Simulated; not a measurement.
# Charge state +1 of V_S (site 2) in SrAl2S4 (Cccm), part 2 of 2

One charge state (+1) of a vacancy in SrAl2S4 (Cccm), run in a cell of 84 host atoms with 1 S taken out.

Plane-wave PAW DFT, PBEsol; relaxation and single points of a defect supercell at fixed charge in a uniform background.

So far: Set-up; Relaxing the atoms, PBEsol.

**3. Single point on the relaxed structure**

Level of this step: plane-wave PAW DFT, PBEsol; single point of a charged defect supercell on the structure relaxed with PBEsol.

This run also reports how far each state near the gap is spread, and the spin density at the nuclei.

Input file qp1_M1.point/input.yaml:

```yaml
crystal:
  checkpoint: "../qp1_M1.relax_smeared.run"
  host: checkpoint
total_charge: 1
basis:
  ecutwfc: 420
  xc_grid: 2
hamiltonian:
  xc: pbesol
kpoints:
  mp_grid: { grid: [1, 1, 1] }
magnetization:
  spin_polarized: true
  initial_magnetization: 1
  spin_locking: { lock_magnetization: hard }
scf:
  occupations: { method: fermi_dirac, width: 0.01 }
  max_iter: 60
output:
  forces: true
  eigenvalues: true
  charged_corrections:
    epsilon: [5.15, 4.65, 4.64]
    static_epsilon: [9.32, 8.46, 7.92]
    defect_position: [0.5, 0.25, 0.834862]
  eigenstates: { localisation: true }
  populations: true
  efg: {}
  band_densities: [{ bands: [v1, v1] }, { bands: [c1, c1] }]
  write_density: true
  write_potential: true
  volumetric_format: npy
checkpoint:
  read: "../qp1_M1.relax_smeared.run"
  write: "../qp1_M1.point.run"
  compress: false
  write_wavefunctions: false
  write_every: 100000
```

Started as:

```sh
$ dft run input.yaml --threads 4 --pin off --max-ram 7536MiB --backend cpu --events-out ev --progress --plain --runs-dir out
```

Numbers of over 12 decimals in the logs are rounded to 6 here.

Log:

```text
[...]
crystal.checkpoint: the structure is that of <dir>, a `relax` run, at its step 6: its result, under pbesol at a charge of 1 e; 83 atoms read, 0 with a starting moment; crystal.structure_sha256 for this input is
Sr: output.efg is read without spin–orbit coupling, which moves field gradients at and beside such atoms by some per cent and up to a factor of two; PAW files take it under magnetization.noncollinear and magnetization.spin_orbit
[...]
Crystal: 83 atoms, lattice volume = 1916.569 Å³
Basis set: ecut = 420 eV, 37457 PW (Γ), exchange–correlation on 216×160×144 points (8 copies of the dense FFT grid, shifted against one another)
Bands: 320, of which v1, the nominal top of the filled ones, is band 237 counted from 1 (236 counted from 0)
Symmetry: 1 space group operations
[...]
k-points: 1
[...]
Stability of the state it starts from, as read at its close in the collinear treatment: not read negative (Ritz values of 1 − χ₀K, real part plus size of imaginary part, from 1.1 to 1.4, by its mixing steps under no symmetry); [...]
Starting moments: Σ|m| = 1 μB on 83 of 83 sites; this step starts from the density that it was given
[...]
SCF iter   1: F=—  HF=-96210.810899 eV  |F-HF|=—  |Δ(HF+E_count)|=         —  Δρ=3.02e-7 (↑3.02e-7 ↓2.91e-7)  dr2=1.39e-8  dr2_m=8.00e-11  M=1.000 μB ∫|m|=1.047 μB  β_m=0.30  ethr=9.18e-12  ⟨swp⟩=5.0  Hψ=1551  notcnv=0
[...]
SCF iter   2: F=-96210.810899 eV  HF=-96210.810899 eV  |F-HF|=4.13e-9  |Δ(HF+E_count)|=   1.70e-9  Δρ=2.10e-7 (↑2.10e-7 ↓2.03e-7)  dr2=5.72e-9  dr2_m=5.04e-11  M=1.000 μB ∫|m|=1.047 μB  ethr=2.93e-12  ⟨swp⟩=7.0  Hψ=3010  notcnv=0
SCF 1 converged in 2 iterations: F = -96210.810899 eV  dr2 = 5.72e-9
[...]
SCF converged after 2 iterations
[...]
Magnetization: 1.0000 μB (237.0000 up, 236.0000 down)
Absolute magnetization: 1.0497 μB (∫|ρ↑−ρ↓|, with the PAW one-centre terms)
[...]
Per-site moments (μB) at R_I (Å): [(0.000753968, 1.263426), (3.389847795369779e-5, 1.264446), (0.000660909, 1.244749), [... 80 left out ...]
Free energy (F): -96210.810899 eV
[...]
Internal energy: -96210.810899 eV  (E = F + TS)
E sigma→0 (E₀):  -96210.810899 eV
Fermi energy:    5.536622 (↑ 6.302875, ↓ 5.177185) eV
[...]
--- Forces (eV/Å), atoms counted from 1 ---
  atom   1  Sr     0.00000999    -0.00123986    -0.00166532
  atom   2  Sr     0.00207030    -0.00016085     0.00158630
  [... 6 atoms left out ...]
  atom   9  Sr     0.00014055     0.00246081    -0.00297690
  atom  10  Sr    -0.00054301    -0.00141914    -0.00307819
  [... 4 atoms left out ...]
  atom  15  Al     0.00102532     0.00265155    -0.00230977
  [... 5 atoms left out ...]
  atom  21  Al    -0.00130901    -0.00185402    -0.00208846
  [... 5 atoms left out ...]
  atom  27  Al    -0.00168561     0.00126063    -0.00115475
  [... 12 atoms left out ...]
  atom  40  S     -0.00168002    -0.00237552     0.00089355
  [... 5 atoms left out ...]
  atom  46  S      0.00145348     0.00187229     0.00085676
  [... 22 atoms left out ...]
  atom  69  S     -0.00087581     0.00037889     0.00190090
  [... 5 atoms left out ...]
  atom  75  S      0.00094056     0.00122259    -0.00054025
  [... 1 atom left out ...]
  atom  77  S     -0.00096106    -0.00055794    -0.00073402
  [... 6 atoms left out ...]
  max |Σ_I F_I| component: 1.84e-5 eV/Å
--- PAW observables at the nuclei: V_zz in 10²¹ V/m², potentials from the cell's mean, atoms counted from 1 ---
  [... 16 lines on atoms farther from the defect left out ...]
  atom   9  Sr V_zz =    +5.007526   η = 0.6835   by run symmetry: allowed
            electrostatic potential = -5505.934084 V   contact ρ = 400380.590359 e/Å³   contact ρ_s (e/Å³): all electrons +0.053765, valence +0.053682
  atom  10  Sr V_zz =    +5.011354   η = 0.6829   by run symmetry: allowed
[...]
atom  15  Al V_zz =    +3.851830   η = 0.4833   by run symmetry: allowed
[...]
atom  21  Al V_zz =    +3.847978   η = 0.4824   by run symmetry: allowed
[...]
atom  27  Al V_zz =    -1.154548   η = 0.6018   by run symmetry: allowed
[...]
atom  40  S  V_zz =    -5.730837   η = 0.8920   by run symmetry: allowed
[...]
atom  46  S  V_zz =    -5.729989   η = 0.8926   by run symmetry: allowed
[...]
atom  69  S  V_zz =    -7.229815   η = 0.3838   by run symmetry: allowed
[...]
atom  75  S  V_zz =    -5.153624   η = 0.6802   by run symmetry: allowed
[...]
atom  77  S  V_zz =    -5.154229   η = 0.6803   by run symmetry: allowed
[...]
F Makov-Payne    = n/a  (the rows are of the electrons' constant alone; dft place-levels tells what screens the charge)
[...]
--- Band table (eV) ---
[...]
--- Löwdin populations: 83 sites ---
  site symbol       q [e]    m [muB]
     0     Sr      8.3111     0.0020
     1     Sr      8.3108     0.0001
  [... 6 atoms left out ...]
     8     Sr      8.3096     0.0083
     9     Sr      8.3096     0.0083
  [... 4 atoms left out ...]
    14     Al      2.5553     0.3160
  [... 5 atoms left out ...]
    20     Al      2.5555     0.3164
  [... 5 atoms left out ...]
    26     Al      2.4474     0.0034
  [... 12 atoms left out ...]
    39      S      6.5376     0.0285
  [... 5 atoms left out ...]
    45      S      6.5375     0.0285
  [... 22 atoms left out ...]
    68      S      6.4880     0.1451
  [... 5 atoms left out ...]
    74      S      6.5806     0.0017
  [... 1 atom left out ...]
    76      S      6.5806     0.0017
  [... 6 atoms left out ...]
  spilling = 0.012341 (of n_electrons = 473.000000)
--- Band densities, each state counted as filled ---
  window                                       electrons  max residual (eV)  cut levels
  bands: [v1, v1]                    1.000000 + 1.000000             2.1e-5           0
  bands: [c1, c1]                    1.000000 + 1.000000             1.4e-5           0
```

The job ended after 40 s (4 threads of Arm Neoverse V1, shared host; peak memory 3.2 GiB; 2.5 min of CPU time).

States next to the filling edge at the first k-point, on the run's own zero (eigenstates.tsv). The participation number counts the atoms that a state is spread over, of 83; bands count from 0.

```
spin  band  energy (eV)  occupation  participation  largest share on  share
down   230        4.125        1.00           27.6               S56   0.06
down   231        4.224        1.00           41.8               S74   0.05
down   232        4.264        1.00           17.9               S74   0.10
down   233        4.276        1.00           23.9               S38   0.08
down   234        4.320        1.00           25.5               S61   0.07
down   235        4.358        1.00           27.8               S56   0.05
down   236        5.996        0.00            6.4              Al15   0.26
down   237        8.008        0.00            8.6              Al15   0.22
down   238        8.191        0.00           59.3              Sr10   0.04
down   239        8.302        0.00           77.1              Al15   0.02
down   240        8.336        0.00           60.0              Sr10   0.04
  up   231        4.222        1.00           41.4               S74   0.05
  up   232        4.261        1.00           17.6               S74   0.10
  up   233        4.272        1.00           23.7               S38   0.08
  up   234        4.319        1.00           25.2               S61   0.07
  up   235        4.357        1.00           27.7               S56   0.05
  up   236        5.077        1.00            6.6              Al21   0.25
  up   237        7.529        0.00            6.6              Al15   0.26
  up   238        8.185        0.00           59.3              Sr10   0.04
  up   239        8.276        0.00           73.1              Al15   0.02
  up   240        8.298        0.00           35.0              Sr10   0.07
  up   241        8.369        0.00           48.9              Al15   0.06
```

Under PBEsol at the zone centre alone, the highest filled state is spin up, spread over 7 of 83 atoms, and the lowest empty one, 0.92 eV above it, is spin down, spread over 6 of 83 atoms.

Löwdin populations of the atoms near the centre, and their excess over far atoms of the same element, which can also hold differences between inequivalent host sites (the log counts sites from 0):

```
atom  distance from the centre (Å)  electrons  excess
Al15                          2.38      2.555   0.111
Al21                          2.38      2.556   0.111
Sr10                          3.24      8.310  -0.001
 Sr9                          3.25      8.310  -0.001
 S75                          3.40      6.581   0.013
 S77                          3.41      6.581   0.013
 S69                          3.55      6.488  -0.080
 S40                          3.68      6.538  -0.030
```

The largest moments in the atoms' spheres: S69 0.09, Al21 0.05, Al15 0.05, S46 0.02, S40 0.02, S41 0.01 μB.

Isotropic hyperfine couplings from the contact spin densities (Fermi contact term with core polarisation, no dipolar part), the largest:

```
atom  isotope  distance from the centre (Å)  contact spin density (e/Å³)  A (MHz)
Al21     27Al                          2.38                        0.987    170.5
Al15     27Al                          2.38                        0.985    170.2
 S69      33S                          3.55                        0.231     11.7
Al30     27Al                          5.62                       0.0504      8.7
Al32     27Al                          5.62                       0.0503      8.7
Al33     27Al                          3.78                       0.0335      5.8
Al27     27Al                          3.78                       0.0335      5.8
 S39      33S                          3.84                       0.0879      4.5
 S45      33S                          3.83                       0.0876      4.5
 S46      33S                          3.69                       0.0830      4.2
```

Spin density in the bc plane at fractional x = 0.500, through the centre, with atoms of Sr and S within 0.45 Å of it.

Values in e/Å³, 13 rows by 16 columns, each cell a mean:
```
0.000 0.003 0.023 0.063 0.070 0.033 0.006 0.000 0.000 0.000 0.000 0.000 0.000 0.000 0.000 0.000
0.000 0.004 0.018 0.040 0.043 0.024 0.006 0.000 0.000 0.000 0.000 0.000 0.000 0.000 0.000 0.000
0.000 0.003 0.008 0.012 0.013 0.009 0.004 0.001 0.000 0.000 0.000 0.000 0.000 0.000 0.000 0.000
0.001 0.001 0.002 0.003 0.003 0.003 0.002 0.000 0.001 0.001 0.000 0.000 0.000 0.000 0.001 0.001
0.000 0.000 0.001 0.001 0.001 0.001 0.001 0.000 0.000 0.000 0.000 0.000 0.000 0.000 0.000 0.000
0.000 0.000 0.000 0.000 0.000 0.000 0.000 0.000 0.000 0.000 0.000 0.000 0.000 0.000 0.000 0.000
0.000 0.000 0.000 0.000 0.000 0.000 0.000 0.000 0.000 0.000 0.000 0.000 0.000 0.000 0.000 0.000
0.000 0.000 0.000 0.000 0.001 0.000 0.000 0.000 0.000 0.000 0.000 0.000 0.000 0.000 0.000 0.000
0.000 0.000 0.002 0.007 0.008 0.003 0.001 0.000 0.000 0.000 0.000 0.000 0.000 0.000 0.000 0.000
0.000 0.001 0.004 0.033 0.044 0.007 0.001 0.000 0.000 0.000 0.000 0.000 0.000 0.000 0.000 0.000
0.000 0.000 0.000 0.013 0.018 0.001 0.000 0.000 0.000 0.000 0.000 0.000 0.000 0.000 0.000 0.000
0.000 0.000 0.002 0.026 0.034 0.005 0.000 0.000 0.000 0.000 0.000 0.000 0.001 0.000 0.000 0.000
0.000 0.000 0.005 0.014 0.016 0.007 0.001 0.000 0.000 0.000 0.000 0.000 0.000 0.000 0.000 0.000
```
Columns run along b (11.9 Å), rows up along c (10.4 Å). Atoms in or near the plane, at fractional coordinates: Sr at (0.00, 0.25), Sr at (0.50, 0.25), Sr at (0.99, 0.75), Sr at (0.51, 0.75), S at (0.25, 0.18), S at (0.75, 0.16), S at (0.75, 0.83).

Electrostatic potential energy in the bc plane at fractional x = 0.500, through the centre, with atoms of Sr and S within 0.45 Å of it. With pseudopotentials it is smooth inside the atoms' cores, unlike the true potential.

Ten even steps from '0' (-83 eV) to '9' (9 eV), each cell a mean:
```
9999999999999999999999999999999999
9999999999999999999999999889999999
9999999999999999999999986567999999
8899999999999999888999975656899988
2689999999999987423789985556999852
0279999999999985000389998778998610
0279999999999985000489999999999720
4789999999999998645799999999999864
8999999999999999888999999999999998
9999999999999999999999999999999999
9998889999998899999998999999988999
9997789999987789999987899999877899
9998789999988889999987899999877899
9999999999999999999999999999999999
9999999999999999999999999999999999
7899999999999998878899999999999987
1479999999999986213789999999999852
0168999888999983000589999999999720
0279998655799985001689987668999730
5789997565689998656899975656899876
9999998655799999989999985556999999
9999999878899999999999997678999999
9999999999999999999999999999999999
9999999999999999999999999999999999
```
Columns run along b (11.9 Å; values clipped at the 3rd and 97th percentile), rows up along c (10.4 Å). Atoms in or near the plane, at fractional coordinates: Sr at (0.00, 0.25), Sr at (0.50, 0.25), Sr at (0.99, 0.75), Sr at (0.51, 0.75), S at (0.25, 0.18), S at (0.75, 0.16), S at (0.75, 0.83).

Valence density in the bc plane at fractional x = 0.500, through the centre, with atoms of Sr and S within 0.45 Å of it. It is the smooth field of the valence electrons, not physical close to the nuclei.

Values in e/Å³, 13 rows by 16 columns, each cell a mean:
```
0.1 0.1 0.1 0.1 0.1 0.1 0.1 0.1 0.1 0.1 0.1 0.3 0.4 0.2 0.1 0.1
0.2 0.0 0.0 0.0 0.1 0.0 0.0 0.1 0.2 0.1 0.3 0.9 0.9 0.4 0.1 0.2
1.6 0.2 0.0 0.0 0.0 0.0 0.1 1.3 1.9 0.6 0.3 0.9 0.9 0.5 0.3 1.7
2.1 0.3 0.0 0.0 0.0 0.0 0.2 1.7 2.2 0.9 0.1 0.3 0.3 0.1 0.4 2.1
0.5 0.1 0.1 0.0 0.0 0.1 0.1 0.3 0.6 0.2 0.1 0.1 0.1 0.1 0.1 0.5
0.1 0.4 0.5 0.2 0.2 0.4 0.5 0.2 0.1 0.4 0.5 0.2 0.2 0.4 0.4 0.2
0.2 0.6 0.8 0.3 0.3 0.7 0.8 0.2 0.2 0.7 0.8 0.3 0.3 0.7 0.8 0.2
0.1 0.3 0.3 0.1 0.1 0.3 0.3 0.1 0.1 0.3 0.3 0.1 0.1 0.3 0.3 0.1
0.9 0.2 0.1 0.1 0.1 0.1 0.1 0.7 1.0 0.2 0.1 0.1 0.1 0.1 0.1 0.8
2.3 0.5 0.1 0.5 0.6 0.2 0.3 2.1 2.3 0.7 0.1 0.4 0.5 0.2 0.4 2.2
1.3 0.2 0.3 0.9 0.8 0.5 0.2 1.0 1.4 0.3 0.3 0.9 0.8 0.5 0.2 1.2
0.1 0.1 0.2 0.7 0.8 0.3 0.1 0.1 0.1 0.1 0.2 0.8 0.9 0.4 0.1 0.1
0.1 0.1 0.1 0.2 0.2 0.1 0.1 0.1 0.1 0.1 0.1 0.2 0.3 0.1 0.1 0.1
```
Columns run along b (11.9 Å), rows up along c (10.4 Å). Atoms in or near the plane, at fractional coordinates: Sr at (0.00, 0.25), Sr at (0.50, 0.25), Sr at (0.99, 0.75), Sr at (0.51, 0.75), S at (0.25, 0.18), S at (0.75, 0.16), S at (0.75, 0.83).

From the caveats of place-levels on the PBEsol run of this state at the zone centre alone, each cut to its opening words:

- charge +1 (1 μB): its only k-point is the zone centre, where a defect's energies can be off by tenths of an eV or more

**4. Outcome**

```yaml
charge: +1
total_moment: 1.00 μB, locked in the input
energy_gained_in_the_first_finished_relaxation_of_this_state_as_set_up: 2.53 eV, from the randomly displaced start
largest_displacement_from_the_ideal_sites: 0.15 Å
atoms_nearest_to_the_centre: Al 2.38, Al 2.38, Sr 3.24, Sr 3.25, S 3.40, S 3.41 Å
highest_filled_state_at_the_first_k_point: spin up, spread over 7 of 83 atoms
lowest_empty_state_at_the_first_k_point: 0.92 eV above it, spin down, spread over 6 of 83 atoms
largest_contact_hyperfine_coupling: 171 MHz (27Al, Al21)
```

In words: At charge +1 the cell relaxes by 2.53 eV from its start (a figure that depends in part on that start) in its first finished relaxation; after the last one (PBEsol) atoms stand up to 0.15 Å from the ideal sites; at the first k-point the highest filled state is spread over 7 of 83 atoms and the lowest empty one lies 0.92 eV above it. place-levels (PBEsol) holds charge +1 at 1 μB. The energy fell by 2.531 eV from the randomly displaced start; against the sites as typed, Al15 ends farthest off, by 0.15 Å, once the mean shift is taken out. Against a neutral run at the same places, place-levels reads the difference in charge as narrow (0.97 Å where it is widest against the cell, wide from 2.03 Å); the carrier so read can be that of either run. Limits: sampling at the zone centre alone can move energies of charged and open-shell states by tenths of an eV or more in cells of this size; PBEsol makes the gap too small and tends to spread out bound carriers.

[Logs are printed without paths, hosts, clocks, repeated set-up lines and the standing remarks that a program may print on its own settings, such as how far it seeks lower states.]

[Hosts, paths, dates, database ids (printed as entryN), source tags and the programs' standing remarks are cut or masked in the printed files.]

[A defect's name tells the site on which it was built; relaxed atoms can leave that site.]

[For some hosts the program warned that the k-mesh of the response run may be too coarse for force constants and the static dielectric constant; such warnings are not shown here.]
